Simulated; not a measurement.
# Ca3GeO (Pm-3m): phonons and vibrational spectra, part 2 of 3

How does Ca3GeO (Pm-3m) vibrate, and is this structure a minimum?

DFT PBEsol, scalar-relativistic, plane waves, PAW; PAW set soft_1.

So far. Step 3 (Tight relaxation): The forces vanish by symmetry and the pressure is 0.000 GPa, within the tolerances set. The cell now holds 20.36 Å³/atom. The relaxed cell has a = 4.670 Å (conventional setting).

**4. Modes at Γ**

The zone centre comes first: it holds the modes that light can see, as far as symmetry allows. No field response is asked, since the mesh shows no gap.

Input file input.yaml:

```yaml
crystal:
  lattice:
    - [4.6696542731, 0.0, 0.0]
    - [0.0, 4.6696542731, 0.0]
    - [0.0, 0.0, 4.6696542731]
  atoms:
    - { symbol: Ca, position: [0.5, 0.5, 0.0] }
    - { symbol: Ca, position: [0.0, 0.5, 0.5] }
    - { symbol: Ca, position: [0.5, 0.0, 0.5] }
    - { symbol: Ge, position: [0.0, 0.0, 0.0] }
    - { symbol: O, position: [0.5, 0.5, 0.5] }
kpoints:
  mp_grid: { grid: [8, 8, 8] }
hamiltonian:
  xc: pbesol
  pseudopotentials: { kind: paw, paw: { folder: soft_1 }, xc_functional: pbe }
scf:
  occupations: { method: methfessel_paxton, width: 0.2 }
output:
  eigenvalues: true
phonons:
  method: dfpt
```

Run with:

```console
dft run input.yaml --threads 4 --pin off --max-ram 10240MiB --backend cpu --events-out ev --progress --plain --runs-dir out
```

Numbers of over 12 decimals in the logs are rounded to 6 here.

The log of the run:

```text
zone centre: on kpoints.mp_grid the ground state, and the responses unless they are solved on pairs of k-points, stand on 125 of the mesh's 512 k-points, reduced under 8 symmetry operations, with k and −k counted as one. Each operation leaves every solved displacement unchanged or reverses it
[...]
Crystal: 5 atoms, lattice volume = 101.825 Å³
Basis set: ecut = 420 eV, 1935 PW (Γ), exchange–correlation on 64×64×64 points (8 copies of the dense FFT grid, shifted against one another)
Bands: 30, of which v1, the nominal top of the filled ones, is band 25 counted from 1 (24 counted from 0)
Symmetry: 48 space group operations
k-points: 125 of 512 (irreducible under 8 space group operations)
[...]
SCF iter   1: F=—  HF=-10203.675395 eV  |F-HF|=—  |Δ(HF+E_count)|=         —  Δρ=1.10e-1  dr2=1.30e1  ethr=3.10e-3  ⟨swp⟩=8.1  Hψ=39306  notcnv=0
automatic band count: the SCF goes on with 35 bands, as 30 were too few: they end inside the smearing window of the response
[...]
SCF iter   2: F=—  HF=-10201.219050 eV  |F-HF|=—  |Δ(HF+E_count)|=    2.46e0  S|Δr|=    0.00e0  Δρ=2.03e-2  dr2=6.15e-1  ethr=3.10e-3  ⟨swp⟩=3.0  Hψ=9517  notcnv=0  defer=499
[...]
SCF iter  13: F=-10201.159311 eV  HF=-10201.159311 eV  |F-HF|=5.46e-12  |Δ(HF+E_count)|=  3.64e-11  S|Δr|=    0.00e0  Δρ=5.86e-8  dr2=3.19e-12  ethr=1.00e-12  ⟨swp⟩=11.6  Hψ=22982  notcnv=0
SCF 1 converged in 13 iterations: F = -10201.159311 eV  dr2 = 3.19e-12
[...]
DFPT response loops at Γ: preconditioner auto → Kerker (q_TF=auto, 2.423 Å⁻¹) (partly filled bands, converged f_vac=0.000); β = 1.00, the filter's whole step (`scf.mixing.beta` (0.50) is not read by the response loops under this deck's `scf.mixing.preconditioner`; to damp them name `kerker` or `kerker_dos`, under which they read `scf.mixing.beta`, and type it under 1.00, their step now; both keys bind the ground state too); Broyden in place of MSR1
SCF converged after 13 iterations
[...]
Free energy (F): -10201.159311 eV
[...]
Internal energy: -10201.159784 eV  (E = F + TS)
E sigma→0 (E₀):  -10201.159429 eV
Entropy (-TS):   0.000472 eV (0.094 meV/atom)
Fermi energy:    9.374979 eV
[...]
--- Band table (eV; the first three rows and the last of 125) ---
  k-point 0: bands = [... 21 lower, 5.0709, 9.3451, 9.3451, 9.4470, 9.4470, 9.4470, 10.0272, 10.0272, ... 6 higher]
  k-point 1: bands = [... 21 lower, 5.0494, 8.3318, 9.1401, 9.1401, 9.4712, 9.9942, 10.0835, 10.4577, ... 6 higher]
  k-point 2: bands = [... 21 lower, 4.9994, 7.2702, 8.7809, 8.7809, 9.8215, 10.2373, 10.4750, 11.1779, ... 6 higher]
  k-point 124: bands = [... 21 lower, 3.6313, 7.8881, 7.8881, 7.8881, 10.5005, 10.5005, 10.5005, 12.1553, ... 6 higher]
--- Phonons (Γ-DFPT): 4 representative perturbations + reference, on 125 of 512 k-points (Σ response iterations 12) ---
  k mesh reduced under 8 symmetry operations, with k and −k counted as one. Each operation leaves every solved displacement unchanged or reverses it
  ASR residual: 2.847e-4 → 0.000e0 eV/Å²; symmetrization residual: 6.002e-6 eV/Å²
  ASR residual per site (eV/Å²): 2.85e-4 2.85e-4 2.85e-4 9.49e-6 1.75e-4
  Γ frequencies (cm⁻¹): 0.00 0.00 0.00 109.05 109.05 109.05 133.11 133.11 133.11 262.45 262.45 262.45 342.46 342.46 342.46
  non-analytic LO–TO correction: not included (Born effective charges unavailable; polar crystals: no LO–TO splitting at Γ)
```

Run time: 33 s. Hardware: 4 threads of Intel Xeon Platinum 8488C (Sapphire Rapids), shared host; peak memory 1.6 GiB; 2 min of CPU time.

Reading the cycles: dr2 is the Hartree energy of the density residual (eV), the measure of convergence; HF is the Harris–Foulkes estimate of the energy, which meets the free energy F at convergence.

This step gave:

```yaml
sum_rule_residual_before_enforcement: 2.85e-4 eV/Å²
point_group: m-3m
highest_optical_mode_at_the_zone_centre_no_lo_to_term: 342.5 cm⁻¹
lowest_optical_zone_centre_mode: 109.0 cm⁻¹
```

Patterns of degenerate modes are one choice out of their space. The modes at Γ (shares of kinetic energy by element, %):

```
mode  frequency (cm⁻¹)  symmetry  Ca %  Ge %  O %
   1               0.0  acoustic    58    35    8
   2               0.0  acoustic    58    35    8
   3               0.0  acoustic    58    35    8
   4             109.0       T1u    34    64    1
   5             109.0       T1u    34    64    1
   6             109.0       T1u    34    64    1
   7             133.1       T2u   100     0    0
   8             133.1       T2u   100     0    0
   9             133.1       T2u   100     0    0
  10             262.4       T1u    87     1   13
  11             262.4       T1u    87     1   13
  12             262.4       T1u    87     1   13
  13             342.5       T1u    21     0   79
  14             342.5       T1u    21     0   79
  15             342.5       T1u    21     0   79
```

Displacements in mode 4 (109.0 cm⁻¹), the largest set to 1:
```
Ca1 -0.61  0.02  0.02
Ca2 -0.47  0.02  0.02
Ca3 -0.61  0.01  0.02
Ge4  1.00 -0.03 -0.04
O5  -0.29  0.01  0.01
```

Displacements in mode 14 (342.5 cm⁻¹), the largest set to 1:
```
Ca1  0.00  0.00 -0.33
Ca2  0.00  0.00 -0.01
Ca3  0.00 -0.07 -0.01
Ge4  0.00 -0.01 -0.03
O5   0.00  0.20  1.00
```

Before it was imposed, the acoustic sum rule was missed by 2.8e-4 eV/Å². Small misses are needed for a sound result but don't prove that mesh and cutoff are converged. The lowest optical mode is real, 109 cm⁻¹.

**5. Phonons on a q mesh**

Stability and thermal properties need the whole zone. Linear response on a 4×4×4 q mesh gives force constants as far as a supercell of that size would.

input.yaml: that of step 4 with these lines changed.

```diff
@@ -22 +22,8 @@
   method: dfpt
+  qmesh: [4, 4, 4]
+  temperatures: { t_max: 1000, t_step: 50 }
+  qpath:
+    path:
+      - [[0.0, 0.0, 0.0], [0.0, 0.5, 0.0], [0.5, 0.5, 0.0], [0.0, 0.0, 0.0], [0.5, 0.5, 0.5], [0.0, 0.5, 0.0]]
+      - [[0.5, 0.5, 0.5], [0.5, 0.5, 0.0]]
+    npoints: 10
```

The log of the run:

```text
[...]
Crystal: 5 atoms, lattice volume = 101.825 Å³
Basis set: ecut = 420 eV, 1935 PW (Γ), exchange–correlation on 64×64×64 points (8 copies of the dense FFT grid, shifted against one another)
Bands: 30, of which v1, the nominal top of the filled ones, is band 25 counted from 1 (24 counted from 0)
Symmetry: 48 space group operations
k-points: 35 of 512
[...]
SCF iter   1: F=—  HF=-10203.675412 eV  |F-HF|=—  |Δ(HF+E_count)|=         —  Δρ=1.10e-1  dr2=1.30e1  ethr=3.10e-3  ⟨swp⟩=8.5  Hψ=11267  notcnv=0
[...]
SCF iter  13: F=-10201.159311 eV  HF=-10201.159311 eV  |F-HF|=7.28e-12  |Δ(HF+E_count)|=  4.00e-11  S|Δr|=    0.00e0  Δρ=6.18e-8  dr2=3.53e-12  ethr=1.00e-12  ⟨swp⟩=11.5  Hψ=6428  notcnv=0
SCF 1 converged in 13 iterations: F = -10201.159311 eV  dr2 = 3.53e-12
[...]
SCF iter   4: F=-10201.159311 eV  HF=-10201.159311 eV  |F-HF|=0.00e0  |Δ(HF+E_count)|=  3.64e-12  S|Δr|=    0.00e0  Δρ=7.56e-8  dr2=4.01e-12  ethr=1.00e-12  ⟨swp⟩=2.0  Hψ=2059  notcnv=0
SCF 2 converged in 4 iterations: F = -10201.159311 eV  dr2 = 4.01e-12
k-points: 75 of 512 (irreducible under 8 space group operations, time reversal used)
[...]
SCF iter   5: F=-10201.159198 eV  HF=-10201.159198 eV  |F-HF|=2.18e-11  |Δ(HF+E_count)|=  2.18e-11  Δρ=1.54e-7  dr2=2.85e-11  ethr=1.00e-12  ⟨swp⟩=9.2  Hψ=9620  notcnv=0
WARN: a fill by count may have filled part of one level: at k-index 0 the highest filled band, 9.446971 eV, and the lowest empty band, 9.446971 eV, stand 5.329e-15 eV apart, within the solve's uncertainty, 1.000e-5 eV. If they are one level, whatever splits it, however little, can move the result. A smearing (`scf.occupations.method` with a `width`) well over the split that the run's distortions make, where the deck  [...]
SCF 3 converged in 5 iterations: F = -10201.159198 eV  dr2 = 2.85e-11
NSCF: frozen V_eff on 20 k-points
[...]
DFPT response loops at q = (0, 0, 0) (fractional): preconditioner auto → Kerker (q_TF=auto, 2.423 Å⁻¹) (partly filled bands, converged f_vac=0.000); β = 1.00, the filter's whole step (`scf.mixing.beta` (0.50) is not read by the response loops under this deck's `scf.mixing.preconditioner`; to damp them name `kerker` or `kerker_dos`, under which they read `scf.mixing.beta`, and type it under 1.00, their step now; both keys bind the ground state too); Broyden in place of MSR1
[...]
SCF converged after 13 iterations
[...]
Free energy (F): -10201.159311 eV
[...]
Internal energy: -10201.159784 eV  (E = F + TS)
E sigma→0 (E₀):  -10201.159429 eV
Entropy (-TS):   0.000472 eV (0.094 meV/atom)
Fermi energy:    9.374979 eV
[...]
--- Band table (eV; the first three rows and the last of 35) ---
  k-point 0: bands = [... 21 lower, 5.0709, 9.3451, 9.3451, 9.4470, 9.4470, 9.4470, 10.0272, 10.0272, ... 6 higher]
  k-point 1: bands = [... 21 lower, 5.0494, 8.3318, 9.1401, 9.1401, 9.4712, 9.9942, 10.0835, 10.4577, ... 6 higher]
  k-point 2: bands = [... 21 lower, 4.9994, 7.2702, 8.7809, 8.7809, 9.8215, 10.2373, 10.4750, 11.1779, ... 6 higher]
  k-point 34: bands = [... 21 lower, 3.6313, 7.8881, 7.8881, 7.8881, 10.5005, 10.5005, 10.5005, 12.1553, ... 6 higher]
--- Phonons (Γ-DFPT): 4 representative perturbations + reference (Σ response iterations 12) ---
  ASR residual: 2.853e-4 → 0.000e0 eV/Å²; symmetrization residual: 6.030e-6 eV/Å²
  ASR residual per site (eV/Å²): 2.85e-4 2.85e-4 2.85e-4 8.39e-6 1.72e-4
[...]
--- Phonons (arbitrary-q DFPT): 10 irreducible q on the 4×4×4 mesh ---
  q = [0.0000, 0.0000, 0.0000] (star 1, of the zone-centre solve; hermiticity 1.33e-6, symmetrization 1.98e-12): -0.00 0.00 0.00 109.05 109.05 109.05 133.11 133.11 133.11 262.45 262.45 262.45 342.46 342.46 342.46
  q = [0.0000, 0.0000, 0.2500] (star 6, 9 solved perturbations in 1560 linear systems a pass and spin channel, the states on 200 of 512 k-point pairs; hermiticity 1.03e-6, symmetrization 2.05e-12): 63.67 63.67 96.91 112.66 112.66 134.37 140.53 140.53 166.39 254.69 254.69 273.01 344.42 344.42 403.63
[...]
q = [0.0000, 0.2500, -0.5000] (star 12, 15 solved perturbations on 200 of 512 k-point pairs; hermiticity 8.55e-7, symmetrization 3.49e-8): 74.60 100.76 112.98 119.61 120.53 127.93 150.18 150.55 221.65 223.82 231.26 306.18 345.33 367.27 397.80
[...]
sum rule: each row above includes the acoustic sum rule's correction from the zone centre's row sums; it moved no ω² by more than (1.71 cm⁻¹)²
  mesh force constants: q→R imaginary residual 5.84e-19; ASR residual 2.853e-4 → 0.000e0 eV/Å²; symmetrization residual 5.329e-15 eV/Å²
  interpolated dispersion: 62 rows × 15 modes
  density of states and harmonic sums: on the 16×16×16 q-mesh, interpolated from the force constants of a 4×4×4 supercell (no non-analytic term)
  largest difference from the sums on the solved wave vectors: F 4.38e-2 eV, S 5.49e-5 and C_V 1.19e-5 eV/K
  zero-point energy: 0.186386 eV/cell   skipped modes (ω ≤ 0): 36, of them read as no rigid motion or as one in doubt: 33 (1.055e-1 modes/cell left out, lowest -40.30 cm⁻¹)   left out of the sums: 7.08e-3 of the cell's modes: C_V's classical limit lies that fraction below 3 k_B per atom; for a crystal, a wire or a layer, F and S can be off by more, and a phonons.interpolated_qmesh denser along its periods is the remedy for the sampling
```

Run time: 13 min. Hardware: 4 threads; peak memory 3.9 GiB.

Numbers from this step:

```
lowest frequency on the path                            : -40.30 cm⁻¹
highest frequency on the path or at a solved wavevector : 422.8 cm⁻¹
lowest mode on the q mesh (acoustic modes at Γ apart)   : -40.3 cm⁻¹
```

Frequencies (cm⁻¹) solved at each irreducible wavevector; negative means imaginary. Frequencies by wavevector, by row:

```
q in reciprocal lattice units  star  mode 1  mode 2  mode 3  mode 4  mode 13  mode 14  mode 15
                        0 0 0     1       0       0       0     109    342.5    342.5    342.5
                     0 0 0.25     6    63.7    63.7    96.9   112.7    344.4    344.4    403.6
                     0 0 -0.5     3    99.1    99.1    99.2    99.2    346.2    346.2    422.6
                  0 0.25 0.25    12    75.1    84.9   110.9   111.8    344.9    359.9    393.5
                  0 0.25 -0.5    12    74.6   100.8     113   119.6    345.3    367.3    397.8
                  0 -0.5 -0.5     3   -29.4   102.4     118     118    344.6    380.4    380.4
               0.25 0.25 0.25     8    76.7    76.7    92.6   114.5    362.1    362.1    390.4
               0.25 0.25 -0.5    12    67.5    79.7    85.2   111.2    364.6    379.9    389.6
               0.25 -0.5 -0.5     6   -34.7    71.9    71.9   111.1    383.6    383.6    383.9
               -0.5 -0.5 -0.5     1   -40.3   -40.3   -40.3   116.5    387.5    387.5    387.5
```

Interpolated from a 4×4×4 q mesh. Phonon branches along the path, in cm⁻¹:

```
    point  branch 1  branch 2  branch 3  branch 4  branch 12  branch 13  branch 14  branch 15
        Γ         0         0         0       109        262        342        342        342
  halfway        64        64        97       113        273        344        344        404
        X        99        99        99        99        276        346        346        423
  halfway        75       101       113       120        306        345        367        398
        M       -29       102       118       118        336        345        380        380
  halfway        75        85       111       112        293        345        360        394
        Γ         0         0         0       109        262        342        342        342
  halfway        77        77        93       114        304        362        362        390
        R       -40       -40       -40       116        370        388        388        388
  halfway        68        80        85       111        313        365        380        390
        X        99        99        99        99        276        346        346        423
jump to R       -40       -40       -40       116        370        388        388        388
  halfway       -35        72        72       111        332        384        384        384
        M       -29       102       118       118        336        345        380        380
```

Tetrahedra on a 16×16×16 mesh, mean over bins of 5 cm-1. Interpolated from a 4×4×4 q mesh. The phonon density of states by wavenumber; read off at these points:

```
wavenumber (cm⁻¹)  phonon density of states (1/cm⁻¹/cell)
              -42                                  1.0e-5
              -28                                 0.00331
              -12                                 0.00224
                8                                 0.00259
               22                                 0.00424
               38                                 0.00908
               52                                  0.0161
               68                                  0.0284
               88                                  0.0415
              102                                  0.0634
              118                                   0.223
              132                                  0.0247
              142                                  0.0507
              148                                  0.0488
              168                                  0.0299
              182                                  0.0258
              198                                  0.0269
              212                                  0.0647
              218                                  0.0742
              232                                  0.0596
              248                                  0.0314
              262                                 0.00415
              278                                  0.0145
              292                                  0.0168
              312                                  0.0171
              328                                  0.0105
              342                                  0.0157
              348                                  0.0995
              358                                  0.0500
              372                                  0.0367
              392                                  0.0740
              408                                  0.0110
              422                                 0.00161
```

[end of part 2 of 3]

[Logs are printed without paths, hosts, clocks, repeated set-up lines and the standing remarks that a program may print on its own settings, such as how far it seeks lower states.]

[Hosts, paths, dates, database ids (printed as entryN), source tags and the programs' standing remarks are cut or masked in the printed files.]
